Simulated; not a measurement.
## SiC (F-43m): N_C, q = −1

How does the lattice of SiC (F-43m) respond to N_C at charge −1, and which states lie at the filling edge? The model is a cell of 54 host atoms with 1 C taken out and 1 N put in.

Method: plane-wave PAW DFT, r2SCAN; relaxation and single points of a defect supercell at fixed charge in a uniform background.

## Step 1: Starting point

The cell holds 54 atoms: 27 Si, 26 C and 1 N. Cell: a = 9.242 Å, b = 9.242 Å, c = 9.242 Å, α = 60.0°, β = 60.0°, γ = 60.0°. It derives from SiC (space group F-43m). Nearest the centre at fractional (0.417, 0.417, 0.417): N28 at 0.00 Å, Si29 at 1.89 Å, Si33 at 1.89 Å, Si45 at 1.89 Å, Si27 at 1.89 Å, C46 at 3.08 Å, C34 at 3.08 Å, C16 at 3.08 Å. The cell carries charge −1.

As a file:

```xyz
54
Lattice="0.0000 6.5349 6.5349 6.5349 0.0000 6.5349 6.5349 6.5349 0.0000" Properties=species:S:1:pos:R:3 pbc="T T T"
Si    0.0000    0.0000    0.0000
C     1.0891    1.0891    1.0891
Si    2.1783    2.1783    0.0000
C     3.2674    3.2674    1.0891
Si    4.3566    4.3566    0.0000
C     5.4457    5.4457    1.0891
Si    2.1783    0.0000    2.1783
C     3.2674    1.0891    3.2674
Si    4.3566    2.1783    2.1783
C     5.4457    3.2674    3.2674
Si    6.5349    4.3566    2.1783
C     7.6240    5.4457    3.2674
Si    4.3566    0.0000    4.3566
C     5.4457    1.0891    5.4457
Si    6.5349    2.1783    4.3566
C     7.6240    3.2674    5.4457
Si    8.7132    4.3566    4.3566
C     9.8023    5.4457    5.4457
Si    0.0000    2.1783    2.1783
C     1.0891    3.2674    3.2674
Si    2.1783    4.3566    2.1783
C     3.2674    5.4457    3.2674
Si    4.3566    6.5349    2.1783
C     5.4457    7.6240    3.2674
Si    2.1783    2.1783    4.3566
C     3.2674    3.2674    5.4457
Si    4.3566    4.3566    4.3566
N     5.4457    5.4457    5.4457
Si    6.5349    6.5349    4.3566
C     7.6240    7.6240    5.4457
Si    4.3566    2.1783    6.5349
C     5.4457    3.2674    7.6240
Si    6.5349    4.3566    6.5349
C     7.6240    5.4457    7.6240
Si    8.7132    6.5349    6.5349
C     9.8023    7.6240    7.6240
Si    0.0000    4.3566    4.3566
C     1.0891    5.4457    5.4457
Si    2.1783    6.5349    4.3566
C     3.2674    7.6240    5.4457
Si    4.3566    8.7132    4.3566
C     5.4457    9.8023    5.4457
Si    2.1783    4.3566    6.5349
C     3.2674    5.4457    7.6240
Si    4.3566    6.5349    6.5349
C     5.4457    7.6240    7.6240
Si    6.5349    8.7132    6.5349
C     7.6240    9.8023    7.6240
Si    4.3566    4.3566    8.7132
C     5.4457    5.4457    9.8023
Si    6.5349    6.5349    8.7132
C     7.6240    7.6240    9.8023
Si    8.7132    8.7132    8.7132
C     9.8023    9.8023    9.8023
```

Known beforehand: the electronic dielectric constant, 7.06, and the static one, 10.43, computed on the host (DFPT, PBEsol, on the r2SCAN cell), and a cell off the functional's own equilibrium shifts the ionic part.

The cell's shortest repeat is 9.2 Å.

Spin is on, and the cell's moment is fixed at 2 μB.

## Step 2: Relaxation, r2SCAN

Each atom starts 0.05 Å or so off its site in a random direction: a symmetric start keeps its symmetry, and would miss off-centre moves and Jahn–Teller distortions. Forces are taken on a 2×2×2 shifted mesh. The cell holds 1 electron more than the neutral one, with a uniform background that keeps it neutral on the whole. The moment is locked at 2 μB to get this spin state; other moments, where tried, are runs of their own.

File qm1_M2.relax/input.yaml:

```yaml
crystal:
  lattice:
    - [0.0, 2.17829624, 2.17829624]
    - [2.17829624, 0.0, 2.17829624]
    - [2.17829624, 2.17829624, 0.0]
  atoms:
    - { symbol: Si, position: [0.0, 0.0, 0.0] }
    - { symbol: C, position: [0.25, 0.25, 0.25] }
  supercell: [3, 3, 3]
  defects: [{ substitution: { at: 27, symbol: "N" } }]
total_charge: -1
basis:
  ecutwfc: 500
  xc_grid: 2
hamiltonian:
  xc: r2scan
  pseudopotentials: { kind: paw, paw: { folder: soft_1 } }
kpoints:
  mp_grid: { grid: [2, 2, 2], shift: [0.5, 0.5, 0.5] }
magnetization:
  spin_polarized: true
  initial_magnetization: 2
  spin_locking: { lock_magnetization: hard }
scf:
  occupations: { method: fixed }
  max_iter: 60
output:
  forces: true
  charged_corrections: { epsilon: 7.06, static_epsilon: 10.43 }
relax:
  f_tol: 0.02
  max_steps: 80
  random_displacement: { amplitude: 0.05, seed: 9418 }
checkpoint:
  write: "../qm1_M2.relax.run"
  compress: false
  write_wavefunctions: true
  write_every: 100000
```

Run with:

```console
$ dft run input.yaml --threads 4 --pin off --max-ram 7536MiB --backend cpu --events-out ev --progress --plain --runs-dir out
```

Numbers of over 12 decimals in the logs are rounded to 6 here.

Log:

```text
[... repeated set-up lines and file paths are left out, and long positions are rounded to six places ...]
Warning: This run holds its total moment fixed (magnetization.spin_locking.lock_magnetization: hard) and mixes its density by anderson or broyden (scf.mixing.algorithm, typed or taken by auto). [...]
Engine: dft, x86_64-unknown-linux-gnu
Pseudopotentials: kind: paw
Pseudopotential: Si, paw, valence charge 4, recommended cutoff 500 eV (meta_gga), soft_1/Si.paw
Pseudopotential: C, paw, valence charge 4, recommended cutoff 500 eV (meta_gga), soft_1/C.paw
Pseudopotential: N, paw, valence charge 5, recommended cutoff 500 eV (meta_gga), soft_1/N.paw
Functional definition: r2SCAN
  parameter k0 = 0.174
  parameter k1 = 0.065
  parameter a1 = 4.9479
  exchange = r2scan_x(k0 = k0, k1 = k1, a1 = a1)
  correlation = r2scan_c
Crystal: 54 atoms, lattice volume = 558.142 Å³
Basis set: ecut = 500 eV, 14163 PW (Γ), exchange–correlation on 144×144×144 points (8 copies of the dense FFT grid, shifted against one another)
Bands: 164, of which v1, the nominal top of the filled ones, is band 109 counted from 1 (108 counted from 0)
Symmetry: 1 space group operations
k-points: 4 of 8 (time reversal used)
Non-local potential: Si, projectors of the file, l = 0: 2, l = 1: 2, l = 2: 1
Non-local potential: C, projectors of the file, l = 0: 2, l = 1: 2, l = 2: 1
Non-local potential: N, projectors of the file, l = 0: 2, l = 1: 2, l = 2: 1
PAW form: soft (Blöchl's): semilocal exchange-correlation on the pseudo side does not see the compensation charge
PAW frozen core: Si, regenerated for the run's functional (the file was generated under x = pbe(κ = 0.804, μ = 0.219515), c = pbe(β = 0.066725))
PAW frozen core: C, regenerated for the run's functional (the file was generated under x = pbe(κ = 0.804, μ = 0.219515), c = pbe(β = 0.066725))
PAW frozen core: N, regenerated for the run's functional (the file was generated under x = pbe(κ = 0.804, μ = 0.219515), c = pbe(β = 0.066725))
PAW one-centre angular grid: Si, 302 points (default); XC on 160 Gauss nodes
PAW one-centre angular grid: C, 302 points (default); XC on 219 of its mesh's 2255 points in the sphere
PAW one-centre angular grid: N, 302 points (default); XC on 160 Gauss nodes
Initial density: superposition of atomic densities (chi_scale 0.1, normalization cell, long waves kept (reshape's long-wave potential 0.26 eV rms))
Starting moments: Σ|m| = 2 μB on 54 of 54 sites
Initial wavefunctions: pseudopotential atomic-orbital guess
Functional: x = r2scan, c = r2scan; τ floored in thin density (d = 2e-4 eV/Å³)
SCF iter   1: F=—  HF=-24222.765030 eV  |F-HF|=—  |Δ(HF+E_count)|=         —  Δρ=7.22e-2 (↑7.00e-2 ↓7.22e-2)  dr2=1.47e2  dr2_τ=3.72e0  dr2_m=1.62e-2  M=2.000 μB ∫|m|=2.000 μB  β_m=1.20  ethr=3.10e-3  ⟨swp⟩=5.0  Hψ=4576  notcnv=0  defer=400
preconditioner: auto → Resta (q_TF=auto, 2.333 Å⁻¹)  ε∞=3.9  [insulator: Δε(μ)=0.022 eV  Ē_g=13.716 eV  n_scr=112 (ndim 8)  ℏωp=23.2 eV  f_vac=0.000  ε∞_Penn≈3.9]
spin=Collinear: Resta preconditioning applied to the charge; magnetization (m = ρ↑ − ρ↓) channel mixes plain (no charge-response kernel on spin).
SCF iter   2: F=—  HF=-24194.330672 eV  |F-HF|=—  |Δ(HF+E_count)|=    2.84e1  Δρ=4.16e-2 (↑4.13e-2 ↓4.16e-2)  dr2=4.88e1  dr2_τ=1.92e-1  dr2_m=6.65e-4  M=2.000 μB ∫|m|=2.016 μB  β_m=1.20  ethr=3.10e-3  ⟨swp⟩=3.0  Hψ=2303  notcnv=0  defer=412  κ⁻¹=1.0e0(r=1)
SCF iter   3: F=—  HF=-24184.709347 eV  |F-HF|=—  |Δ(HF+E_count)|=    9.62e0  Δρ=1.58e-2 (↑1.58e-2 ↓1.58e-2)  dr2=3.95e0  dr2_τ=1.86e-2  dr2_m=1.06e-3  M=2.000 μB ∫|m|=2.082 μB  β_m=1.20  ethr=3.10e-3  ⟨swp⟩=3.5  Hψ=2098  notcnv=0  defer=412  κ⁻¹=6.1e-2(r=2)
SCF iter   4: F=—  HF=-24185.047328 eV  |F-HF|=—  |Δ(HF+E_count)|=   3.38e-1  Δρ=1.06e-2 (↑1.05e-2 ↓1.06e-2)  dr2=1.40e0  dr2_τ=7.53e-3  dr2_m=4.01e-4  M=2.000 μB ∫|m|=2.060 μB  β_m=1.20  ethr=1.81e-3  ⟨swp⟩=3.1  Hψ=2283  notcnv=0  defer=418  κ⁻¹=3.6e-3(r=3)
SCF iter   5: F=—  HF=-24185.248541 eV  |F-HF|=—  |Δ(HF+E_count)|=   2.01e-1  Δρ=1.53e-3 (↑1.39e-3 ↓1.53e-3)  dr2=4.16e-2  dr2_τ=3.67e-4  dr2_m=9.64e-4  M=2.000 μB ∫|m|=2.038 μB  β_m=1.20  ethr=6.42e-4  ⟨swp⟩=2.0  Hψ=1812  notcnv=0  defer=419  κ⁻¹=2.6e-4(r=4)
SCF iter   6: F=—  HF=-24185.258417 eV  |F-HF|=—  |Δ(HF+E_count)|=   9.88e-3  Δρ=8.54e-4 (↑8.54e-4 ↓8.48e-4)  dr2=1.09e-2  dr2_τ=1.06e-4  dr2_m=3.26e-5  M=2.000 μB ∫|m|=2.039 μB  β_m=1.20  ethr=1.91e-5  ⟨swp⟩=2.9  Hψ=1801  notcnv=0  defer=424  κ⁻¹=1.2e-4(r=5)
SCF iter   7: F=—  HF=-24185.260071 eV  |F-HF|=—  |Δ(HF+E_count)|=   1.65e-3  Δρ=4.42e-4 (↑4.28e-4 ↓4.42e-4)  dr2=2.52e-3  dr2_τ=1.95e-5  dr2_m=2.40e-5  M=2.000 μB ∫|m|=2.042 μB  β_m=1.20  ethr=4.98e-6  ⟨swp⟩=2.9  Hψ=1813  notcnv=0  defer=424  κ⁻¹=9.6e-6(r=6)
SCF iter   8: F=—  HF=-24185.260543 eV  |F-HF|=—  |Δ(HF+E_count)|=   4.72e-4  Δρ=2.33e-4 (↑2.33e-4 ↓2.28e-4)  dr2=6.98e-4  dr2_τ=4.93e-6  dr2_m=2.55e-6  M=2.000 μB ∫|m|=2.040 μB  β_m=1.20  ethr=1.15e-6  ⟨swp⟩=3.0  Hψ=2183  notcnv=0  defer=424  κ⁻¹=3.7e-6(r=7)
SCF iter   9: F=—  HF=-24185.260854 eV  |F-HF|=—  |Δ(HF+E_count)|=   3.12e-4  Δρ=4.35e-5 (↑4.21e-5 ↓4.35e-5)  dr2=3.38e-5  dr2_τ=1.61e-7  dr2_m=7.23e-7  M=2.000 μB ∫|m|=2.040 μB  β_m=1.20  ethr=3.20e-7  ⟨swp⟩=2.0  Hψ=1806  notcnv=0  defer=424  κ⁻¹=3.4e-7(r=8)
SCF iter  10: F=—  HF=-24185.260860 eV  |F-HF|=—  |Δ(HF+E_count)|=   6.05e-6  Δρ=2.31e-5 (↑2.31e-5 ↓2.28e-5)  dr2=1.01e-5  dr2_τ=3.77e-8  dr2_m=6.46e-8  M=2.000 μB ∫|m|=2.040 μB  β_m=1.20  ethr=4.59e-9  ⟨swp⟩=4.5  Hψ=3746  notcnv=0  κ⁻¹=1.8e-7(r=8)
SCF iter  11: F=-24185.260857 eV  HF=-24185.260857 eV  |F-HF|=8.29e-8  |Δ(HF+E_count)|=   3.03e-6  Δρ=1.07e-5 (↑1.03e-5 ↓1.07e-5)  dr2=1.83e-6  dr2_τ=1.01e-8  dr2_m=2.13e-8  M=2.000 μB ∫|m|=2.040 μB  ethr=4.59e-9  ⟨swp⟩=4.0  Hψ=3097  notcnv=0
SCF 1 converged in 11 iterations: F = -24185.260857 eV  dr2 = 1.83e-6
  greatest PAW one-centre occupation: 0.815 electrons in one spin orbital (limit 2), on the N atom at site 27 (counted from 0), in its partial waves of l = 0
relax step   1: F+E_penalty+E_count = -24185.26085729 eV  Δ(F+E_penalty+E_count) = +0.000e0 eV  max|allowed force component| = 1.719e0 eV/Å  Δτ_max = 0.0000 Å  (11 SCF iters, dr2 threshold 1.00e-5 eV, accepted)
[... the SCF cycles and remarks between the steps are left out from here to the last step ...]
relax step   2: F+E_penalty+E_count = -24186.50868715 eV  Δ(F+E_penalty+E_count) = -1.248e0 eV  max|allowed force component| = 1.062e0 eV/Å  Δτ_max = 0.0586 Å  (8 SCF iters, dr2 threshold 1.00e-4 eV, accepted)
relax step   3: F+E_penalty+E_count = -24186.93994827 eV  Δ(F+E_penalty+E_count) = -4.313e-1 eV  max|allowed force component| = 5.400e-2 eV/Å  Δτ_max = 0.0522 Å  (6 SCF iters, dr2 threshold 7.05e-5 eV, accepted)
relax step   4: F+E_penalty+E_count = -24186.93972249 eV  Δ(F+E_penalty+E_count) = +2.258e-4 eV  max|allowed force component| = 6.970e-2 eV/Å  Δτ_max = 0.0125 Å  (8 SCF iters, rejected (line search))
relax step   5: F+E_penalty+E_count = -24186.94096372 eV  Δ(F+E_penalty+E_count) = -1.015e-3 eV  max|allowed force component| = 6.693e-3 eV/Å  Δτ_max = 0.0030 Å  (8 SCF iters, accepted)
SCF iter   1: F=—  HF=-24186.940978 eV  |F-HF|=—  |Δ(HF+E_count)|=         —  Δρ=1.61e-5 (↑1.56e-5 ↓1.61e-5)  dr2=7.05e-6  dr2_τ=2.35e-6  dr2_m=2.72e-8  M=2.000 μB ∫|m|=2.043 μB  β_m=1.20  ethr=1.72e-8  ⟨swp⟩=4.5  Hψ=2592  notcnv=0  defer=399
SCF iter   2: F=—  HF=-24186.940978 eV  |F-HF|=—  |Δ(HF+E_count)|=   5.65e-7  Δρ=1.15e-5 (↑1.14e-5 ↓1.15e-5)  dr2=3.43e-6  dr2_τ=3.96e-9  dr2_m=2.19e-9  M=2.000 μB ∫|m|=2.043 μB  β_m=1.20  ethr=3.23e-9  ⟨swp⟩=2.0  Hψ=2070  notcnv=0  defer=399  κ⁻¹=1.0e0(r=1)
SCF iter   3: F=—  HF=-24186.940978 eV  |F-HF|=—  |Δ(HF+E_count)|=   7.32e-7  Δρ=5.14e-6 (↑5.13e-6 ↓5.14e-6)  dr2=6.13e-7  dr2_τ=1.63e-9  dr2_m=4.39e-10  M=2.000 μB ∫|m|=2.043 μB  β_m=1.20  ethr=1.57e-9  ⟨swp⟩=2.0  Hψ=1377  notcnv=0  defer=399  κ⁻¹=2.5e-1(r=2)
SCF iter   4: F=-24186.940978 eV  HF=-24186.940978 eV  |F-HF|=2.08e-8  |Δ(HF+E_count)|=   7.80e-8  Δρ=1.94e-6 (↑1.87e-6 ↓1.94e-6)  dr2=9.11e-8  dr2_τ=3.09e-10  dr2_m=1.76e-10  M=2.000 μB ∫|m|=2.043 μB  ethr=4.59e-11  ⟨swp⟩=3.0  Hψ=4196  notcnv=0
SCF 6 converged in 4 iterations: F = -24186.940978 eV  dr2 = 9.11e-8
relax step   6: F+E_penalty+E_count = -24186.94097758 eV  Δ(F+E_penalty+E_count) = -1.386e-5 eV  max|allowed force component| = 3.025e-3 eV/Å  Δτ_max = 0.0005 Å  (4 SCF iters, accepted)
NSCF: frozen V_eff on 4 k-points
the band table was solved once a step of the walk had ended and its energy, with any forces and stress, was formed, with the checks that follow a solve (7814 applications of the Hamiltonian). They found nothing against the state; [...]
iter 1 solved again at ethr=4.18e-11 eV; its pass at ethr=3.10e-3 eV (dr2=9.11e-8 eV) is discarded
SCF iter   1: F=—  HF=-24186.940978 eV  |F-HF|=—  |Δ(HF+E_count)|=         —  Δρ=1.94e-6 (↑1.87e-6 ↓1.94e-6)  dr2=9.11e-8  dr2_τ=3.09e-10  dr2_m=1.76e-10  M=2.000 μB ∫|m|=2.043 μB  β_m=1.20  ethr=4.18e-11  ⟨swp⟩=1.0  Hψ=3656  notcnv=0
SCF iter   2: F=-24186.940978 eV  HF=-24186.940978 eV  |F-HF|=4.54e-9  |Δ(HF+E_count)|=   2.87e-9  Δρ=1.46e-6 (↑1.44e-6 ↓1.46e-6)  dr2=4.64e-8  dr2_τ=1.51e-10  dr2_m=2.79e-11  M=2.000 μB ∫|m|=2.043 μB  ethr=4.18e-11  ⟨swp⟩=3.0  Hψ=2753  notcnv=0
SCF 7 converged in 2 iterations: F = -24186.940978 eV  dr2 = 4.64e-8
NSCF: frozen V_eff on 4 k-points
the band table was solved once a step of the walk had ended and its energy, with any forces and stress, was formed, with the checks that follow a solve (4957 applications of the Hamiltonian). They found nothing against the state; [...]
SCF converged after 2 iterations
Stability not checked: this state was not tested for a lower state beside it, because the mixer in use, unlike msr1, does not test its closes by its own steps (another_mixer; see scf.mixing.algorithm and scf.lower_state_search)
Magnetization: 2.0000 μB (110.0000 up, 108.0000 down)
Absolute magnetization: 2.0457 μB (∫|ρ↑−ρ↓|, with the PAW one-centre terms)
Spin contamination: 0.0030 ħ² per cell (⟨S²⟩ above its minimum at these occupations)
Per-site moments (μB) at R_I (Å): [(0.00682968, 0.778014), (0.00747163, 0.777757), (0.0085285, 0.776743), [... 51 left out ...]
Free energy (F): -24186.940978 eV
Harris-Foulkes:  -24186.940978 eV  (|F-HF|=4.54e-9)
Internal energy: -24186.940978 eV  (E = F + TS)
E sigma→0 (E₀):  -24186.940978 eV
Fermi energy:    12.057729 (↑ 12.536508, ↓ 9.217539) eV
--- Per-component energies (eV) ---
  E_band       = 687.405777
  E_kinetic    = 3667.915317
  E_local      = -2667.729922  (includes V_loc(G=0)·N_el)
  E_nonlocal   = 1199.744303
  E_hartree    = 908.768051
  E_xc         = -2760.120865
  E_vxc        = -3214.275382  (∫ρ·V_xc dr)
  E_paw        = -16766.213169  (= ΣΔE_a)
  E_vpaw       = -266.658921  (= ΣTr[D̂ρ^β])
  E_aug_tail   = 0.000371  (compensation charges beyond the density's cutoff)
  E_vtau       = 150.874040  (kinetic-family band-sum trace: ∫τ·v_τ [+ j·A + Jᵃ·Aᵃ] dr)
  E_ewald      = -7766.567683
  E_core_change = -2.737379  (= ΣΔE_core)
  E_smearing   = -0.000000  (= −TS)
  E_closure    = 0.000000  (closes the sum)
  E_deformation_potential = -18.055417  (in the stress; not in F)
  Σ components = -24186.940978   (vs F -24186.940978, Δ=0.00e0)
--- Forces (eV/Å), atoms counted from 1 ---
  atom   1  Si     0.00018561    -0.00086383     0.00059153
  atom   2  C      0.00051639     0.00042098    -0.00023021
  [... 9 atoms left out ...]
  atom  12  C     -0.00044602    -0.00004106    -0.00038311
  [... 3 atoms left out ...]
  atom  16  C     -0.00005072     0.00031973     0.00011886
  [... 10 atoms left out ...]
  atom  27  Si     0.00207021     0.00169250     0.00313724
  atom  28  N     -0.00034268    -0.00025378    -0.00066409
  atom  29  Si    -0.00034817    -0.00014549     0.00182136
  atom  30  C     -0.00081880    -0.00068845     0.00019096
  [... 2 atoms left out ...]
  atom  33  Si    -0.00015538    -0.00022570    -0.00025620
  atom  34  C     -0.00097900     0.00074867    -0.00100756
  [... 10 atoms left out ...]
  atom  45  Si     0.00060056     0.00022270    -0.00019173
  atom  46  C      0.00037055    -0.00149464    -0.00092337
  [... 8 atoms left out ...]
  max |Σ_I F_I| component: 6.21e-3 eV/Å
--- Charged-cell corrections in eV (Makov–Payne, q = -1.000 e, ε = 10.430) ---
  F (periodic)     = -24186.940978  (uncorrected; the corrections below are reported, never added to it)
  E_corr1          = +0.242156  (monopole, q²α_M/2εL)
  F Makov-Payne    = -24186.698821  (F + E_corr1; no measured alignment; for a localised charge, not one spread in a band: unchecked)
  no potential alignment in this run, which stands beside a crystal: run the host's input off dft write-host-input, and read the two finished runs by dft place-levels (neither reads a slab, a wire or a sheet, whose cell leaves a vacuum)
--- Band table (eV; the first three rows and the last of 8) ---
  k-point 0 ↑: bands = ["-8.0581", "-6.4829", "-5.5315", "-4.9576", [... 156 left out ...] "18.2220", "18.2251", "18.2405", "18.3069"]
  k-point 1 ↑: bands = ["-8.0391", "-6.2332", "-5.8652", "-5.5037", [... 156 left out ...] "17.9218", "17.9318", "18.1086", "18.2392"]
  [... further k-points left out ...]
--- Relaxed structure (6 steps of the walk, 5 accepted, 0 SCFs on fresh bases) ---
  F+E_penalty+E_count = -24186.94097758 eV   max|allowed force component| = 3.025e-3 eV/Å
  atoms:
    - { symbol: Si, position: [-0.000356, -0.000955, 0.000195] }
    - { symbol: C, position: [0.083130, 0.082541, 0.083674] }
    [... 9 atoms left out ...]
    - { symbol: C, position: [0.084141, 0.416369, 0.748998] }
    [... 3 atoms left out ...]
    - { symbol: C, position: [0.084163, 0.747722, 0.417341] }
    [... 10 atoms left out ...]
    - { symbol: Si, position: [0.331441, 0.330848, 0.331999] }
    - { symbol: N, position: [0.416592, 0.416011, 0.417134] }
    - { symbol: Si, position: [0.331766, 0.331550, 0.671064] }
    - { symbol: C, position: [0.416406, 0.416160, 0.749426] }
    [... 2 atoms left out ...]
    - { symbol: Si, position: [0.332147, 0.669923, 0.332326] }
    - { symbol: C, position: [0.416749, 0.748299, 0.416952] }
    [... 10 atoms left out ...]
    - { symbol: Si, position: [0.670511, 0.331195, 0.332682] }
    - { symbol: C, position: [0.748883, 0.415814, 0.417300] }
    [... 8 atoms left out ...]
```

Wall time 6.6 min (4 threads of Intel Xeon Platinum 8259CL at 2.50GHz (Skylake/Cascade Lake), shared host); peak memory 3.3 GiB; 24 min of CPU time.

Relaxation path:

| step | energy less that of the first step (eV) | largest force component (eV/Å) |
| --- | --- | --- |
| 1 | 0.0000 | 1.7187 |
| 2 | -1.2478 | 1.0622 |
| 3 | -1.6791 | 0.0540 |
| 4 | -1.6789 | 0.0697 |
| 5 | -1.6801 | 0.0067 |
| 6 | -1.6801 | 0.0030 |

Relaxation step 4 was tried and not accepted.

The atoms that moved most (Å, from the sites as typed, ahead of the random displacement, the mean shift of all atoms taken out):

| atom | dx | dy | dz | length |
| --- | --- | --- | --- | --- |
| Si27 | -0.023 | -0.023 | -0.023 | 0.040 |
| Si29 | 0.019 | 0.016 | -0.017 | 0.030 |
| Si33 | 0.016 | -0.017 | 0.019 | 0.030 |
| Si45 | -0.017 | 0.019 | 0.016 | 0.030 |
| C24 | -0.004 | -0.009 | 0.008 | 0.012 |
| C16 | -0.009 | 0.008 | -0.004 | 0.012 |
| C44 | 0.008 | -0.004 | -0.009 | 0.012 |
| C40 | 0.009 | -0.007 | -0.003 | 0.012 |

The largest force component ends at 0.0030 eV/Å, within the tolerance of 0.02 eV/Å. The energy fell by 1.68 eV, counted from the randomly displaced start.

Neighbours of N28 at the end:

| atom | distance (Å) |
| --- | --- |
| Si33 | 1.916 |
| Si45 | 1.916 |
| Si29 | 1.916 |
| Si27 | 1.928 |
| C16 | 3.069 |
| C44 | 3.069 |
| C24 | 3.069 |
| C32 | 3.070 |
| C40 | 3.070 |
| C12 | 3.070 |
| C30 | 3.071 |
| C46 | 3.071 |
| C34 | 3.071 |
| C26 | 3.073 |
| C10 | 3.073 |
| C22 | 3.073 |

(Part 1 of 2 ends here.)

[Logs are printed without paths, hosts, clocks, repeated set-up lines and the standing remarks that a program may print on its own settings, such as how far it seeks lower states.]

[Hosts, paths, dates, database ids (printed as entryN), source tags and the programs' standing remarks are cut or masked in the printed files.]

[A defect's name tells the site on which it was built; relaxed atoms can leave that site.]

[For some hosts the program warned that the k-mesh of the response run may be too coarse for force constants and the static dielectric constant; such warnings are not shown here.]
